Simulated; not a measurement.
**The hydrogen interstitial H_i (bond centre, by O) in NbPO5 (P4/n) at charge 0**

Wanted: the geometry of H_i (bond centre, by O) at charge 0 in NbPO5 (P4/n), and the states that it brings. We take a cell of 84 host atoms with 1 H put in.

Main program and level: unnamed code; plane-wave PAW DFT, LDA; relaxation and single points of a defect supercell.

## (1) Starting point

The cell holds 85 atoms: 12 Nb, 12 P, 60 O and 1 H. Its edges and angles: a = 9.048 Å, b = 9.048 Å, c = 11.958 Å, α = 90.0°, β = 90.0°, γ = 90.0°. It derives from NbPO5 (space group P4/n). Nearest the centre at fractional (0.250, 0.750, 0.671): H85 at 0.00 Å, Nb57 at 0.82 Å, O37 at 0.96 Å, O77 at 2.22 Å, O79 at 2.22 Å, O81 at 2.22 Å, O83 at 2.22 Å, O65 at 3.03 Å.

Screening for the image-charge correction: ε∞ = (4.27, 4.27, 4.29), ε0 = (14.26, 14.26, 9.26), computed on the host (DFPT, LDA).

The cell's shortest repeat is 9.0 Å.

The run is spin-polarised, with the moment locked to 1 μB.

## (2) Geometry, LDA

Random displacements of about 0.08 Å break the site symmetry at the start, so that the relaxation can reach a distorted minimum if there is one. Forces are taken at the zone centre alone. The electron count is odd, so at least one spin is unpaired; this run locks the moment at 1 μB.

q0_M1.relax/input.yaml reads:

```yaml
crystal:
  lattice:
    - [6.39761135, 6.39761135, 0.0]
    - [-6.39761135, 6.39761135, 0.0]
    - [0.0, 0.0, 11.95752969]
  atoms:
    - { symbol: Nb, position: [0.25, 0.75, 0.07347999] }
    - { symbol: Nb, position: [0.75, 0.25, 0.07347999] }
    - { symbol: Nb, position: [0.25, 0.25, 0.25985334] }
    - { symbol: Nb, position: [0.75, 0.75, 0.25985334] }
    - { symbol: P, position: [0.0, 0.5, 0.16666667] }
    - { symbol: P, position: [0.5, 0.0, 0.16666667] }
    - { symbol: P, position: [0.0, 0.0, 0.16666667] }
    - { symbol: P, position: [0.5, 0.5, 0.16666667] }
    - { symbol: O, position: [0.25, 0.75, 0.25814948] }
    - { symbol: O, position: [0.75, 0.25, 0.25814948] }
    - { symbol: O, position: [0.25, 0.25, 0.07518386] }
    - { symbol: O, position: [0.75, 0.75, 0.07518386] }
    - { symbol: O, position: [0.40879793, 0.39639752, 0.23997512] }
    - { symbol: O, position: [0.90879793, 0.89639752, 0.23997512] }
    - { symbol: O, position: [0.09120207, 0.10360248, 0.23997512] }
    - { symbol: O, position: [0.59120207, 0.60360248, 0.23997512] }
    - { symbol: O, position: [0.10360248, 0.40879793, 0.23997512] }
    - { symbol: O, position: [0.60360248, 0.90879793, 0.23997512] }
    - { symbol: O, position: [0.39639752, 0.09120207, 0.23997512] }
    - { symbol: O, position: [0.89639752, 0.59120207, 0.23997512] }
    - { symbol: O, position: [0.09120207, 0.60360248, 0.09335822] }
    - { symbol: O, position: [0.59120207, 0.10360248, 0.09335822] }
    - { symbol: O, position: [0.40879793, 0.89639752, 0.09335822] }
    - { symbol: O, position: [0.90879793, 0.39639752, 0.09335822] }
    - { symbol: O, position: [0.39639752, 0.59120207, 0.09335822] }
    - { symbol: O, position: [0.89639752, 0.09120207, 0.09335822] }
    - { symbol: O, position: [0.10360248, 0.90879793, 0.09335822] }
    - { symbol: O, position: [0.60360248, 0.40879793, 0.09335822] }
    - { symbol: Nb, position: [0.25, 0.75, 0.40681332] }
    - { symbol: Nb, position: [0.75, 0.25, 0.40681332] }
    - { symbol: Nb, position: [0.25, 0.25, 0.59318668] }
    - { symbol: Nb, position: [0.75, 0.75, 0.59318668] }
    - { symbol: P, position: [0.0, 0.5, 0.5] }
    - { symbol: P, position: [0.5, 0.0, 0.5] }
    - { symbol: P, position: [0.0, 0.0, 0.5] }
    - { symbol: P, position: [0.5, 0.5, 0.5] }
    - { symbol: O, position: [0.25, 0.75, 0.59148281] }
    - { symbol: O, position: [0.75, 0.25, 0.59148281] }
    - { symbol: O, position: [0.25, 0.25, 0.40851719] }
    - { symbol: O, position: [0.75, 0.75, 0.40851719] }
    - { symbol: O, position: [0.40879793, 0.39639752, 0.57330845] }
    - { symbol: O, position: [0.90879793, 0.89639752, 0.57330845] }
    - { symbol: O, position: [0.09120207, 0.10360248, 0.57330845] }
    - { symbol: O, position: [0.59120207, 0.60360248, 0.57330845] }
    - { symbol: O, position: [0.10360248, 0.40879793, 0.57330845] }
    - { symbol: O, position: [0.60360248, 0.90879793, 0.57330845] }
    - { symbol: O, position: [0.39639752, 0.09120207, 0.57330845] }
    - { symbol: O, position: [0.89639752, 0.59120207, 0.57330845] }
    - { symbol: O, position: [0.09120207, 0.60360248, 0.42669155] }
    - { symbol: O, position: [0.59120207, 0.10360248, 0.42669155] }
    - { symbol: O, position: [0.40879793, 0.89639752, 0.42669155] }
    - { symbol: O, position: [0.90879793, 0.39639752, 0.42669155] }
    - { symbol: O, position: [0.39639752, 0.59120207, 0.42669155] }
    - { symbol: O, position: [0.89639752, 0.09120207, 0.42669155] }
    - { symbol: O, position: [0.10360248, 0.90879793, 0.42669155] }
    - { symbol: O, position: [0.60360248, 0.40879793, 0.42669155] }
    - { symbol: Nb, position: [0.25, 0.75, 0.74014666] }
    - { symbol: Nb, position: [0.75, 0.25, 0.74014666] }
    - { symbol: Nb, position: [0.25, 0.25, 0.92652001] }
    - { symbol: Nb, position: [0.75, 0.75, 0.92652001] }
    - { symbol: P, position: [0.0, 0.5, 0.83333333] }
    - { symbol: P, position: [0.5, 0.0, 0.83333333] }
    - { symbol: P, position: [0.0, 0.0, 0.83333333] }
    - { symbol: P, position: [0.5, 0.5, 0.83333333] }
    - { symbol: O, position: [0.25, 0.75, 0.92481614] }
    - { symbol: O, position: [0.75, 0.25, 0.92481614] }
    - { symbol: O, position: [0.25, 0.25, 0.74185052] }
    - { symbol: O, position: [0.75, 0.75, 0.74185052] }
    - { symbol: O, position: [0.40879793, 0.39639752, 0.90664178] }
    - { symbol: O, position: [0.90879793, 0.89639752, 0.90664178] }
    - { symbol: O, position: [0.09120207, 0.10360248, 0.90664178] }
    - { symbol: O, position: [0.59120207, 0.60360248, 0.90664178] }
    - { symbol: O, position: [0.10360248, 0.40879793, 0.90664178] }
    - { symbol: O, position: [0.60360248, 0.90879793, 0.90664178] }
    - { symbol: O, position: [0.39639752, 0.09120207, 0.90664178] }
    - { symbol: O, position: [0.89639752, 0.59120207, 0.90664178] }
    - { symbol: O, position: [0.09120207, 0.60360248, 0.76002488] }
    - { symbol: O, position: [0.59120207, 0.10360248, 0.76002488] }
    - { symbol: O, position: [0.40879793, 0.89639752, 0.76002488] }
    - { symbol: O, position: [0.90879793, 0.39639752, 0.76002488] }
    - { symbol: O, position: [0.39639752, 0.59120207, 0.76002488] }
    - { symbol: O, position: [0.89639752, 0.09120207, 0.76002488] }
    - { symbol: O, position: [0.10360248, 0.90879793, 0.76002488] }
    - { symbol: O, position: [0.60360248, 0.40879793, 0.76002488] }
    - { symbol: H, position: [0.25, 0.75, 0.671384] }
  host:
    repeats: [1, 1, 3]
    atoms:
      - { symbol: Nb, position: [0.25, 0.75, 0.22043997] }
      - { symbol: Nb, position: [0.75, 0.25, 0.22043997] }
      # ... 26 more atoms of the perfect host
basis:
  ecutwfc: 420
  xc_grid: 2
hamiltonian:
  xc: lda
kpoints:
  mp_grid: { grid: [1, 1, 1] }
magnetization:
  spin_polarized: true
  initial_magnetization: 1
  spin_locking: { lock_magnetization: hard }
scf:
  occupations: { method: fixed }
  max_iter: 100
output:
  forces: true
  charged_corrections:
    epsilon: [4.27, 4.27, 4.29]
    static_epsilon: [14.26, 14.26, 9.26]
    defect_position: [0.25, 0.75, 0.671384]
relax:
  f_tol: 0.03
  max_steps: 80
  random_displacement: { amplitude: 0.08, seed: 6954 }
checkpoint:
  write: "../q0_M1.relax.run"
  compress: false
  write_wavefunctions: true
  write_every: 100000
```

Command:

```console
dft run input.yaml --threads 4 --pin off --max-ram 6594MiB --backend cpu --events-out ev --progress --plain --runs-dir out
```

Numbers of over 12 decimals in the logs are rounded to 6 here.

What it wrote:

```text
[... repeated set-up lines and file paths are left out, and long positions are rounded to six places ...]
Engine: dft, aarch64-unknown-linux-gnu
Pseudopotentials: kind: paw
Pseudopotential: Nb, paw, valence charge 13, recommended cutoff 420 eV (normal), Nb.paw
Pseudopotential: P, paw, valence charge 5, recommended cutoff 420 eV (normal), P.paw
Pseudopotential: O, paw, valence charge 6, recommended cutoff 420 eV (normal), O.paw
Pseudopotential: H, paw, valence charge 1, recommended cutoff 420 eV (normal), H.paw
Functional definition: SPW92
  exchange = slater_x
  correlation = pw_c
Crystal: 85 atoms, lattice volume = 978.830 Å³
Basis set: ecut = 420 eV, 19123 PW (Γ), exchange–correlation on 128×128×160 points (8 copies of the dense FFT grid, shifted against one another)
Bands: 374, of which v1, the nominal top of the filled ones, is band 289 counted from 1 (288 counted from 0)
Symmetry: 1 space group operations
k-points: 1
Non-local potential: Nb, projectors of the file, l = 0: 3, l = 1: 2, l = 2: 2, l = 3: 1
Non-local potential: P, projectors of the file, l = 0: 2, l = 1: 2, l = 2: 2
Non-local potential: O, projectors of the file, l = 0: 2, l = 1: 2, l = 2: 1
Non-local potential: H, projectors of the file, l = 0: 2, l = 1: 1
PAW form: soft (Blöchl's): semilocal exchange-correlation on the pseudo side does not see the compensation charge
PAW frozen core: Nb, regenerated for the run's functional, and the local potential with it (the file was generated under x = pbe(κ = 0.804, μ = 0.219515), c = pbe(β = 0.066725))
PAW frozen core: P, regenerated for the run's functional, and the local potential with it (the file was generated under x = pbe(κ = 0.804, μ = 0.219515), c = pbe(β = 0.066725))
PAW frozen core: O, regenerated for the run's functional, and the local potential with it (the file was generated under x = pbe(κ = 0.804, μ = 0.219515), c = pbe(β = 0.066725))
PAW one-centre angular grid: Nb, 590 points (default); XC on 64 Gauss nodes
PAW one-centre angular grid: P, 110 points (default); XC on 64 Gauss nodes
PAW one-centre angular grid: O, 110 points (default); XC on 64 Gauss nodes
PAW one-centre angular grid: H, 110 points (default); XC on 64 Gauss nodes
Initial density: superposition of atomic densities (chi_scale 0.1, normalization cell, long waves kept (reshape's long-wave potential 0.10 eV rms))
Starting moments: Σ|m| = 1 μB on 85 of 85 sites
Initial wavefunctions: pseudopotential atomic-orbital guess
Functional: x = slater, c = lda
SCF iter   1: F=—  HF=-95400.111871 eV  |F-HF|=—  |Δ(HF+E_count)|=         —  Δρ=5.77e-2 (↑5.77e-2 ↓5.62e-2)  dr2=1.18e2  dr2_m=2.55e-1  M=1.000 μB ∫|m|=1.062 μB  β_m=0.30  ethr=3.10e-3  ⟨swp⟩=5.0  Hψ=2998  notcnv=0  defer=166
preconditioner: auto → Resta (q_TF=auto, 2.498 Å⁻¹)  ε∞=4.3  [insulator: Δε(μ)=0.850 eV  Ē_g=14.285 eV  n_scr=244 (ndim 8)  ℏωp=26.0 eV  f_vac=0.001  ε∞_Penn≈4.3]
spin=Collinear: Resta preconditioning applied to the charge; magnetization (m = ρ↑ − ρ↓) channel mixes plain (no charge-response kernel on spin).
SCF iter   2: F=—  HF=-95374.976730 eV  |F-HF|=—  |Δ(HF+E_count)|=    2.51e1  Δρ=3.09e-2 (↑3.09e-2 ↓2.96e-2)  dr2=3.04e1  dr2_m=1.41e-1  M=1.000 μB ∫|m|=1.050 μB  β_m=0.42  ethr=3.10e-3  ⟨swp⟩=3.5  Hψ=1342  notcnv=0  defer=165
SCF iter   3: F=—  HF=-95366.927241 eV  |F-HF|=—  |Δ(HF+E_count)|=    8.05e0  Δρ=1.28e-2 (↑1.28e-2 ↓1.26e-2)  dr2=3.91e0  dr2_m=1.90e-2  M=1.000 μB ∫|m|=1.073 μB  β_m=0.53  ethr=3.10e-3  ⟨swp⟩=3.5  Hψ=1657  notcnv=0  defer=166
SCF iter   4: F=—  HF=-95366.027751 eV  |F-HF|=—  |Δ(HF+E_count)|=   8.99e-1  Δρ=4.76e-3 (↑4.68e-3 ↓4.76e-3)  dr2=5.66e-1  dr2_m=1.63e-3  M=1.000 μB ∫|m|=1.062 μB  β_m=0.55  ethr=6.77e-4  ⟨swp⟩=3.5  Hψ=1260  notcnv=0  defer=165
SCF iter   5: F=—  HF=-95365.950168 eV  |F-HF|=—  |Δ(HF+E_count)|=   7.76e-2  Δρ=1.83e-3 (↑1.83e-3 ↓1.82e-3)  dr2=1.39e-1  dr2_m=3.13e-4  M=1.000 μB ∫|m|=1.059 μB  β_m=0.56  ethr=9.81e-5  ⟨swp⟩=3.0  Hψ=1137  notcnv=0  defer=167
SCF iter   6: F=—  HF=-95365.939154 eV  |F-HF|=—  |Δ(HF+E_count)|=   1.10e-2  Δρ=8.01e-4 (↑8.01e-4 ↓7.86e-4)  dr2=2.57e-2  dr2_m=4.92e-5  M=1.000 μB ∫|m|=1.057 μB  β_m=0.54  ethr=2.41e-5  ⟨swp⟩=3.0  Hψ=1028  notcnv=0  defer=167
SCF iter   7: F=—  HF=-95365.937620 eV  |F-HF|=—  |Δ(HF+E_count)|=   1.53e-3  Δρ=3.50e-4 (↑3.50e-4 ↓3.29e-4)  dr2=3.73e-3  dr2_m=3.24e-5  M=1.000 μB ∫|m|=1.057 μB  β_m=0.65  ethr=4.45e-6  ⟨swp⟩=3.0  Hψ=1049  notcnv=0  defer=167
SCF iter   8: F=—  HF=-95365.940034 eV  |F-HF|=—  |Δ(HF+E_count)|=   2.41e-3  Δρ=1.74e-4 (↑1.73e-4 ↓1.74e-4)  dr2=1.23e-3  dr2_m=2.90e-6  M=1.000 μB ∫|m|=1.058 μB  β_m=0.61  ethr=6.46e-7  ⟨swp⟩=2.0  Hψ=1223  notcnv=0  defer=166
SCF iter   9: F=—  HF=-95365.939988 eV  |F-HF|=—  |Δ(HF+E_count)|=   4.64e-5  Δρ=6.09e-5 (↑6.09e-5 ↓6.01e-5)  dr2=1.43e-4  dr2_m=4.22e-7  M=1.000 μB ∫|m|=1.058 μB  β_m=0.57  ethr=2.13e-7  ⟨swp⟩=3.0  Hψ=997  notcnv=0  defer=166
SCF iter  10: F=—  HF=-95365.939979 eV  |F-HF|=—  |Δ(HF+E_count)|=   8.06e-6  Δρ=2.78e-5 (↑2.78e-5 ↓2.50e-5)  dr2=2.82e-5  dr2_m=2.74e-7  M=1.000 μB ∫|m|=1.058 μB  β_m=0.57  ethr=2.47e-8  ⟨swp⟩=3.0  Hψ=1108  notcnv=0  defer=166
SCF iter  11: F=-95365.939979 eV  HF=-95365.939979 eV  |F-HF|=9.83e-8  |Δ(HF+E_count)|=   7.56e-7  Δρ=1.10e-5 (↑1.10e-5 ↓1.05e-5)  dr2=4.18e-6  dr2_m=2.83e-8  M=1.000 μB ∫|m|=1.059 μB  ethr=3.90e-9  ⟨swp⟩=4.5  Hψ=1818  notcnv=0
SCF 1 converged in 11 iterations: F = -95365.939979 eV  dr2 = 4.18e-6
  greatest PAW one-centre occupation: 0.998 electrons in one spin orbital (limit 2), on the Nb atom at site 28 (counted from 0), in its partial waves of l = 0
relax step   1: F+E_penalty+E_count = -95365.93997878 eV  Δ(F+E_penalty+E_count) = +0.000e0 eV  max|allowed force component| = 1.741e2 eV/Å  Δτ_max = 0.0000 Å  (11 SCF iters, dr2 threshold 2.25e-5 eV, accepted)
[... the SCF cycles and remarks between the steps are left out from here to the last step ...]
relax step   2: F+E_penalty+E_count = -95398.17370830 eV  Δ(F+E_penalty+E_count) = -3.223e1 eV  max|allowed force component| = 2.980e1 eV/Å  Δτ_max = 0.1947 Å  (9 SCF iters, dr2 threshold 1.00e-4 eV, accepted)
relax step   3: F+E_penalty+E_count = -95406.29053335 eV  Δ(F+E_penalty+E_count) = -8.117e0 eV  max|allowed force component| = 1.572e1 eV/Å  Δτ_max = 0.1269 Å  (8 SCF iters, dr2 threshold 1.00e-4 eV, accepted)
relax step   4: F+E_penalty+E_count = -95410.62063179 eV  Δ(F+E_penalty+E_count) = -4.330e0 eV  max|allowed force component| = 5.671e0 eV/Å  Δτ_max = 0.1965 Å  (8 SCF iters, dr2 threshold 1.00e-4 eV, accepted)
[...]
relax step  12: F+E_penalty+E_count = -95414.12629972 eV  Δ(F+E_penalty+E_count) = -1.862e-2 eV  max|allowed force component| = 1.750e-1 eV/Å  Δτ_max = 0.0269 Å  (5 SCF iters, dr2 threshold 1.00e-4 eV, accepted)
relax step  13: F+E_penalty+E_count = -95414.08306503 eV  Δ(F+E_penalty+E_count) = +4.323e-2 eV  max|allowed force component| = 5.090e-1 eV/Å  Δτ_max = 0.2000 Å  (9 SCF iters, dr2 threshold 2.64e-6 eV, rejected (line search))
relax step  14: F+E_penalty+E_count = -95414.15357367 eV  Δ(F+E_penalty+E_count) = -2.727e-2 eV  max|allowed force component| = 1.223e-1 eV/Å  Δτ_max = 0.0954 Å  (10 SCF iters, accepted)
relax step  15: F+E_penalty+E_count = -95414.13768310 eV  Δ(F+E_penalty+E_count) = +1.589e-2 eV  max|allowed force component| = 3.037e-1 eV/Å  Δτ_max = 0.1000 Å  (8 SCF iters, dr2 threshold 1.29e-6 eV, rejected (line search))
relax step  16: F+E_penalty+E_count = -95414.16676499 eV  Δ(F+E_penalty+E_count) = -1.319e-2 eV  max|allowed force component| = 6.288e-2 eV/Å  Δτ_max = 0.0493 Å  (9 SCF iters, accepted)
relax step  17: F+E_penalty+E_count = -95414.16895288 eV  Δ(F+E_penalty+E_count) = -2.188e-3 eV  max|allowed force component| = 1.893e-1 eV/Å  Δτ_max = 0.0500 Å  (8 SCF iters, dr2 threshold 1.05e-6 eV, accepted)
relax step  18: F+E_penalty+E_count = -95414.17202196 eV  Δ(F+E_penalty+E_count) = -3.069e-3 eV  max|allowed force component| = 6.094e-2 eV/Å  Δτ_max = 0.0430 Å  (5 SCF iters, dr2 threshold 9.47e-6 eV, accepted)
relax step  19: F+E_penalty+E_count = -95414.17235276 eV  Δ(F+E_penalty+E_count) = -3.308e-4 eV  max|allowed force component| = 7.260e-2 eV/Å  Δτ_max = 0.0169 Å  (8 SCF iters, accepted)
SCF iter   1: F=—  HF=-95414.171254 eV  |F-HF|=—  |Δ(HF+E_count)|=         —  Δρ=1.82e-4 (↑1.82e-4 ↓1.81e-4)  dr2=5.36e-4  dr2_m=4.05e-6  M=1.000 μB ∫|m|=1.151 μB  β_m=0.30  ethr=1.14e-6  ⟨swp⟩=5.0  Hψ=1576  notcnv=0  defer=167
SCF iter   2: F=—  HF=-95414.171211 eV  |F-HF|=—  |Δ(HF+E_count)|=   4.33e-5  Δρ=1.29e-4 (↑1.28e-4 ↓1.29e-4)  dr2=2.71e-4  dr2_m=1.37e-6  M=1.000 μB ∫|m|=1.151 μB  β_m=0.65  ethr=9.29e-8  ⟨swp⟩=2.0  Hψ=891  notcnv=0  defer=160
SCF iter   3: F=—  HF=-95414.171136 eV  |F-HF|=—  |Δ(HF+E_count)|=   7.52e-5  Δρ=4.51e-5 (↑4.51e-5 ↓3.46e-5)  dr2=7.58e-5  dr2_m=1.49e-6  M=1.000 μB ∫|m|=1.151 μB  β_m=0.54  ethr=4.70e-8  ⟨swp⟩=2.0  Hψ=1076  notcnv=0  defer=155
SCF iter   4: F=—  HF=-95414.173026 eV  |F-HF|=—  |Δ(HF+E_count)|=   1.89e-3  Δρ=1.01e-5 (↑1.01e-5 ↓9.71e-6)  dr2=2.76e-6  dr2_m=2.44e-8  M=1.000 μB ∫|m|=1.151 μB  β_m=0.65  ethr=1.31e-8  ⟨swp⟩=2.5  Hψ=987  notcnv=0  defer=159
SCF iter   5: F=—  HF=-95414.173026 eV  |F-HF|=—  |Δ(HF+E_count)|=   1.79e-7  Δρ=5.40e-6 (↑5.40e-6 ↓5.36e-6)  dr2=1.11e-6  dr2_m=3.26e-9  M=1.000 μB ∫|m|=1.151 μB  β_m=0.65  ethr=4.78e-10  ⟨swp⟩=3.0  Hψ=1189  notcnv=0  defer=159
SCF iter   6: F=—  HF=-95414.173026 eV  |F-HF|=—  |Δ(HF+E_count)|=   1.01e-7  Δρ=2.15e-6 (↑2.15e-6 ↓2.01e-6)  dr2=1.88e-7  dr2_m=7.35e-10  M=1.000 μB ∫|m|=1.151 μB  β_m=0.62  ethr=1.92e-10  ⟨swp⟩=3.0  Hψ=989  notcnv=0  defer=159
SCF iter   7: F=-95414.173026 eV  HF=-95414.173026 eV  |F-HF|=2.15e-8  |Δ(HF+E_count)|=   1.81e-8  Δρ=1.08e-6 (↑1.08e-6 ↓9.82e-7)  dr2=3.98e-8  dr2_m=4.40e-10  M=1.000 μB ∫|m|=1.151 μB  ethr=1.73e-11  ⟨swp⟩=4.0  Hψ=1856  notcnv=0
SCF 20 converged in 7 iterations: F = -95414.173026 eV  dr2 = 3.98e-8
relax step  20: F+E_penalty+E_count = -95414.17302598 eV  Δ(F+E_penalty+E_count) = -6.732e-4 eV  max|allowed force component| = 1.588e-2 eV/Å  Δτ_max = 0.0118 Å  (7 SCF iters, accepted)
NSCF: frozen V_eff on 1 k-points
the band table was solved once a step of the walk had ended and its energy, with any forces and stress, was formed, with the checks that follow a solve (3331 applications of the Hamiltonian). They found nothing against the state; [...]
SCF converged after 7 iterations
Stability checked in part: among states of this total moment the steps that led to this state did not find it unstable. No probe was made; neither looks for a lower state of another moment (fixed_total_moment; see scf.lower_state_search)
Magnetization: 1.0000 μB (289.0000 up, 288.0000 down)
Absolute magnetization: 1.1526 μB (∫|ρ↑−ρ↓|, with the PAW one-centre terms)
Spin contamination: 0.0015 ħ² per cell (⟨S²⟩ above its minimum at these occupations)
Per-site moments (μB) at R_I (Å): [(0.160243, 0.780117), (0.0044012, 0.731864), (0.00367579, 0.733888), [... 82 left out ...]
Free energy (F): -95414.173026 eV
Harris-Foulkes:  -95414.173026 eV  (|F-HF|=2.15e-8)
Internal energy: -95414.173026 eV  (E = F + TS)
E sigma→0 (E₀):  -95414.173026 eV
Fermi energy:    8.921414 (↑ 8.921414, ↓ 5.796543) eV
--- Per-component energies (eV) ---
  E_band       = -3470.905579
  E_kinetic    = 16248.469099
  E_local      = -37765.451487  (includes V_loc(G=0)·N_el)
  E_nonlocal   = 4817.543291
  E_hartree    = 12892.119669
  E_xc         = -7195.917220
  E_vxc        = -8900.413286  (∫ρ·V_xc dr)
  E_paw        = -50905.058682  (= ΣΔE_a)
  E_vpaw       = -3655.445214  (= ΣTr[D̂ρ^β])
  E_aug_tail   = 0.151173  (compensation charges beyond the density's cutoff)
  E_ewald      = -33518.360710
  E_core_change = 12.331839  (= ΣΔE_core)
  E_smearing   = -0.000000  (= −TS)
  E_closure    = -0.000000  (closes the sum)
  Σ components = -95414.173026   (vs F -95414.173026, Δ=0.00e0)
--- Forces (eV/Å), atoms counted from 1 ---
  atom   1  Nb     0.00199163     0.00522439     0.01229763
  atom   2  Nb    -0.00199377    -0.00310827     0.00486975
  [... 26 atoms left out ...]
  atom  29  Nb     0.01244563    -0.01345955    -0.00584295
  [... 7 atoms left out ...]
  atom  37  O     -0.01503888     0.01399313    -0.00600516
  [... 13 atoms left out ...]
  atom  51  O     -0.00267106     0.01193324     0.00195228
  [... 5 atoms left out ...]
  atom  57  Nb     0.00027262     0.00350314     0.00386553
  [... 7 atoms left out ...]
  atom  65  O      0.00428982    -0.00450723    -0.00643704
  [... 11 atoms left out ...]
  atom  77  O     -0.00116779     0.00437048    -0.00179569
  [... 1 atom left out ...]
  atom  79  O     -0.00122141     0.00398253     0.00142225
  [... 1 atom left out ...]
  atom  81  O     -0.00005081     0.00122372     0.00303845
  [... 1 atom left out ...]
  atom  83  O      0.00265737    -0.00114442     0.00171739
  [... 1 atom left out ...]
  atom  85  H      0.00995707    -0.00908251     0.00044224
  max |Σ_I F_I| component: 5.88e-5 eV/Å
--- Band table (eV) ---
  k-point 0 ↑: bands = ["-48.6199", "-48.6083", "-48.5557", "-48.5530", [... 366 left out ...] "16.0334", "16.0438", "16.0539", "16.0744"]
  k-point 0 ↓: bands = ["-48.5964", "-48.5554", "-48.5500", "-48.5464", [... 366 left out ...] "16.0381", "16.0495", "16.0592", "16.0773"]
--- Relaxed structure (20 steps of the walk, 18 accepted, 0 SCFs on fresh bases) ---
  F+E_penalty+E_count = -95414.17302598 eV   max|allowed force component| = 1.588e-2 eV/Å
  atoms:
    - { symbol: Nb, position: [0.249161, 0.749145, 0.083517] }
    - { symbol: Nb, position: [0.749236, 0.249562, 0.074076] }
    [... 26 atoms left out ...]
    - { symbol: Nb, position: [0.250003, 0.749641, 0.408815] }
    [... 7 atoms left out ...]
    - { symbol: O, position: [0.252085, 0.782790, 0.594822] }
    [... 13 atoms left out ...]
    - { symbol: O, position: [0.418887, 0.888592, 0.420714] }
    [... 5 atoms left out ...]
    - { symbol: Nb, position: [0.249704, 0.746599, 0.765186] }
    [... 7 atoms left out ...]
    - { symbol: O, position: [0.244571, 0.749780, 0.925397] }
    [... 11 atoms left out ...]
    - { symbol: O, position: [0.083930, 0.603305, 0.756434] }
    [... 1 atom left out ...]
    - { symbol: O, position: [0.417021, 0.890954, 0.762762] }
    [... 1 atom left out ...]
    - { symbol: O, position: [0.390779, 0.582893, 0.761478] }
    [... 1 atom left out ...]
    - { symbol: O, position: [0.108138, 0.913832, 0.764887] }
    [... 1 atom left out ...]
    - { symbol: H, position: [0.281209, 0.888870, 0.595406] }
```

Run time: 4.8 min. Hardware: 4 threads of Arm Neoverse V2, shared host; peak memory 2.2 GiB.

[end of part 1 of 2]

[Logs are printed without paths, hosts, clocks, repeated set-up lines and the standing remarks that a program may print on its own settings, such as how far it seeks lower states.]

[Hosts, paths, dates, database ids (printed as entryN), source tags and the programs' standing remarks are cut or masked in the printed files.]

[A defect's name tells the site on which it was built; relaxed atoms can leave that site.]

[For some hosts the program warned that the k-mesh of the response run may be too coarse for force constants and the static dielectric constant; such warnings are not shown here.]
